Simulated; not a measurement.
Some values are withheld and marked by numbers in brackets.

```
Lattice dynamics of BN (F-43m)
1.0
     0.00000    1.81237    1.81237
     1.81237    0.00000    1.81237
     1.81237    1.81237    0.00000
B N
1 1
Direct
  0.00000 0.00000 0.00000
  0.75000 0.75000 0.75000
# method: DFT PBE, scalar-relativistic, plane waves, PAW
# program: unnamed code
# settings of one run: cutoff 420 eV, 10×10×10 k-mesh, fixed occupations, PAW set soft 2
# cost: 3 runs, 5.5 s in all on 4 threads of Intel Xeon Platinum 8375C at 2.90GHz (Ice Lake), shared host (the runs of this entry)
# notes: These are harmonic frequencies at zero temperature: anharmonic shifts, linewidths and thermal expansion are left out.
# space group after relaxation (within 0.01 Å): F-43m
# volume per atom: 5.95 Å³
# gap on the k-mesh: 4.46 eV
# highest optical mode at the zone centre (no LO-TO term): 1026 cm⁻¹
# top of the zone-centre spectrum with the field: [1]
# lowest optical zone-centre mode: 1026 cm⁻¹
# mean high-frequency dielectric constant: 4.61
# mean static dielectric constant: 6.97
# largest Born charge (third of the trace): 1.91 e
# imaginary modes at Γ (the only wavevector solved): none
```

**Question.** What are the withheld values?

[1] top of the zone-centre spectrum with the field (BN (F-43m)): 1262 cm⁻¹. With the macroscopic field of the longitudinal modes the top of the zone-centre spectrum lies at 1262 cm⁻¹, against 1026 cm⁻¹ without it.

[Logs are printed without paths, hosts, clocks, repeated set-up lines and the standing remarks that a program may print on its own settings, such as how far it seeks lower states.]

[Hosts, paths, dates, database ids (printed as entryN), source tags and the programs' standing remarks are cut or masked in the printed files.]
